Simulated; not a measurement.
# Which way do the moments of CrSiTe3 point?, part 2 of 2

Aim: the direction that the moments of CrSiTe3 prefer, and how far the answer is converged.

Plane-wave spin-polarised DFT; first run at PBEsol; each input names its own settings.

So far. Step 3 (Anisotropy on a 6×6×6 mesh): The directions spread over 0.599 meV a cell, the easiest of those tried, (0.00, 0.00, 1.00), lying 0° from the conventional c axis. The largest of the run's measures of uncertainty (scatter between sub-meshes where computed, gap between the sums, terms beyond first order) is 0.560 meV.

## (4) Anisotropy on a 4×4×4 mesh

Level of this step: PBEsol; plane-wave spin-polarised DFT, collinear, default PAW files, magnetocrystalline anisotropy from one run's states.

Differences of this size are sensitive to the sampling, so the pass is repeated on another mesh.

Input file input.yaml:

```yaml
crystal:
  lattice:
    - [3.4152614328, 1.9718021076, 7.2576780084]
    - [-3.4152614328, 1.9718021076, 7.2576780084]
    - [0.0, -3.9436042152, 7.2576780084]
  atoms:
    - { symbol: Cr, position: [0.6661873, 0.6661873, 0.6661873], spin: 3.1 }
    - { symbol: Cr, position: [0.3338127, 0.3338127, 0.3338127], spin: 3.1 }
    - { symbol: Si, position: [0.05220242, 0.05220242, 0.05220242] }
    - { symbol: Si, position: [0.94779758, 0.94779758, 0.94779758] }
    - { symbol: Te, position: [0.72118351, 0.07765044, 0.43974779] }
    - { symbol: Te, position: [0.43974779, 0.72118351, 0.07765044] }
    - { symbol: Te, position: [0.07765044, 0.43974779, 0.72118351] }
    - { symbol: Te, position: [0.92234956, 0.56025221, 0.27881649] }
    - { symbol: Te, position: [0.56025221, 0.27881649, 0.92234956] }
    - { symbol: Te, position: [0.27881649, 0.92234956, 0.56025221] }
magnetization:
  spin_polarized: true
kpoints:
  mp_grid: { grid: [6, 6, 6] }
hamiltonian:
  xc: pbesol
scf:
  occupations: { method: fermi_dirac, width: 0.05 }
  lower_state_search: "off"
output:
  eigenstates:
    nscf_kmesh: { grid: [4, 4, 4] }
    top_band: c132
    magnetocrystalline_anisotropy: {}
checkpoint:
  read: ground.run
```

On the command line:

```sh
$ dft run input.yaml --threads 8 --pin off --max-ram 15360MiB --backend cpu --events-out ev --progress --plain --runs-dir out
```

Numbers of over 12 decimals in the logs are rounded to 6 here.

Output:

```text
[...]
Crystal: 10 atoms, lattice volume = 293.249 Å³
Basis set: ecut = 420 eV, 5713 PW (Γ)
Bands: 83, of which v1, the nominal top of the filled ones, is band 66 counted from 1 (65 counted from 0)
Symmetry: 6 space group operations
[...]
k-points: 40 of 216
[...]
SCF iter   3: F=-49351.559888 eV  HF=-49351.559888 eV  |F-HF|=2.42e-9  |Δ(HF+E_count)|=   3.92e-9  Δρ=8.34e-7 (↑8.34e-7 ↓5.37e-7)  dr2=8.49e-9  dr2_m=1.01e-10  M=6.000 μB ∫|m|=7.686 μB  ethr=5.92e-12  ⟨swp⟩=1.0  Hψ=14880  notcnv=0
SCF 1 converged in 3 iterations: F = -49351.559888 eV  dr2 = 8.49e-9
[...]
Magnetocrystalline anisotropy: 0 of 14 k-points coupled
Magnetocrystalline anisotropy: 14 of 14 k-points coupled
SCF converged after 3 iterations
Magnetization: 5.9999 μB (69.0000 up, 63.0000 down)
Absolute magnetization: 7.6978 μB (∫|ρ↑−ρ↓|, with the PAW one-centre terms)
[...]
Per-site moments (μB) at R_I (Å): [(3.067190, 1.152251), (3.067190, 1.152251), (0.022761, 0.937699), (0.022761, 0.937699), (-0.066716, 1.041643), (-0.066716, 1.041643), (-0.066716, 1.041643), (-0.066716, 1.041643), (-0.066716, 1.041643), (-0.066716, 1.041643)]
Free energy (F): -49351.559888 eV
[...]
Internal energy: -49351.559607 eV  (E = F + TS)
E sigma→0 (E₀):  -49351.559747 eV
Entropy (-TS):   -0.000281 eV (-0.028 meV/atom)
Fermi energy:    7.844112 eV
[...]
--- Band table (eV; the first three rows and the last of 80) ---
  k-point 0 ↑: bands = [... 62 lower, 6.5943, 6.6135, 6.6135, 6.7195, 7.1582, 7.5751, 7.5751, 8.6270, ... 13 higher]
  k-point 1 ↑: bands = [... 62 lower, 6.5546, 6.6235, 6.6647, 6.7492, 7.0466, 7.2271, 7.4241, 8.6525, ... 13 higher]
  k-point 2 ↑: bands = [... 62 lower, 6.3986, 6.4955, 6.7370, 6.7797, 6.9177, 6.9924, 7.2876, 8.4277, ... 13 higher]
  k-point 39 ↓: bands = [... 62 lower, 7.4946, 9.1964, 9.2253, 9.2253, 9.5006, 9.5006, 9.5584, 9.8112, ... 13 higher]
```

Elapsed: 75 s, on 8 threads of Arm Neoverse V2, shared host; peak memory 2.4 GiB.

Numbers from this step:

```
free energy               : -49351.5599 eV
gap by band count         : 0.5558 eV
magnetization             : 6.000 μB
symmetry operations       : 6
final state               : ferromagnetic
kernel scale              : 1.039
Goldstone residual        : 0.01358
uniaxial constants K1, K2 : 0.6609, 0.005651 meV
K1, K2 by tetrahedra      : 0.6507, 0.004694 meV
```

Force theorem, second variation; meV a cell from the first direction. Anisotropy, by row:

```
      x        y       z  energy (meV)  energy tetrahedra (meV)  beyond first order (meV)  on atom Cr1 (meV)  on atom Cr2 (meV)  on atom Si3 (meV)  on atom Si4 (meV)  on atom Te5 (meV)
      0        0       1             0                        0                   8.05e-4                  0                  0                  0                  0                  0
  0.866      0.5       0        0.6665                   0.6554                   7.04e-4             0.1573             0.1573          -0.002415          -0.002415            0.08497
 0.6428    0.766       0        0.6665                   0.6554                   7.04e-4             0.1573             0.1573          -0.002415          -0.002415             0.1177
  0.342   0.9397       0        0.6665                   0.6554                   7.04e-4             0.1573             0.1573          -0.002415          -0.002415             0.1188
 0.6124   0.3535  0.7071        0.3318                   0.3265                   9.86e-4            0.07865            0.07865          -0.001211          -0.001211            0.03844
-0.6124  -0.3535  0.7071        0.3319                   0.3266                   9.84e-4            0.07864            0.07864          -0.001211          -0.001211            0.04558
 0.3535   0.6124  0.7071        0.3319                   0.3265                   0.00103            0.07869            0.07869          -0.001209          -0.001209            0.05676
```

The directions spread over 0.667 meV a cell, the easiest of those tried, (0.00, 0.00, 1.00), lying 0° from the conventional c axis. The largest of the run's measures of uncertainty (scatter between sub-meshes where computed, gap between the sums, terms beyond first order) is 0.0111 meV.

## (5) Convergence

```
 mesh  range of energies (meV a cell)  easiest, from c (°)     time
4×4×4                           0.667                    0     75 s
6×6×6                           0.599                    0  2.1 min
```

## (6) What came out

| Item | Value |
| --- | --- |
| easiest direction tried | (0.00, 0.00, 1.00) |
| angle of the lowest from c | 0° |
| spread of the directions' energies | 0.599 meV a cell |

What this shows: On the finest mesh the easiest of the directions tried lies 0° from the c axis, and turning to the hardest one tried costs 0.599 meV a cell of 10 atoms; the run's largest measure of uncertainty is 0.560 meV. Between the last two meshes the direction of the smeared sum stays and the size goes from 0.667 to 0.599 meV, so the size is not converged. Both sums on all meshes give this direction, though the scatter between sub-meshes is large.

To bear in mind: The anisotropy comes from the force theorem. The anisotropy from dipole–dipole forces, which matters for large moments, is not included. The cell is a computed entry of a database, at its computed volume; whether it is the phase that this substance takes at low temperature was not checked, so the results belong to this structure alone. The program's own search for lower states was off in the run that this rests on.

[Logs and program files are shortened in this print: banners, set-up blocks, solver, clock and traceback lines can be left out without a mark of their own.]

[Logs are printed without paths, hosts, clocks, repeated set-up lines and the standing remarks that a program may print on its own settings, such as how far it seeks lower states.]

[Hosts, paths, dates, database ids (printed as entryN), source tags and the programs' standing remarks are cut or masked in the printed files.]

[Where a cell is said to come from a database of computed structures, the database is the Materials Project.]
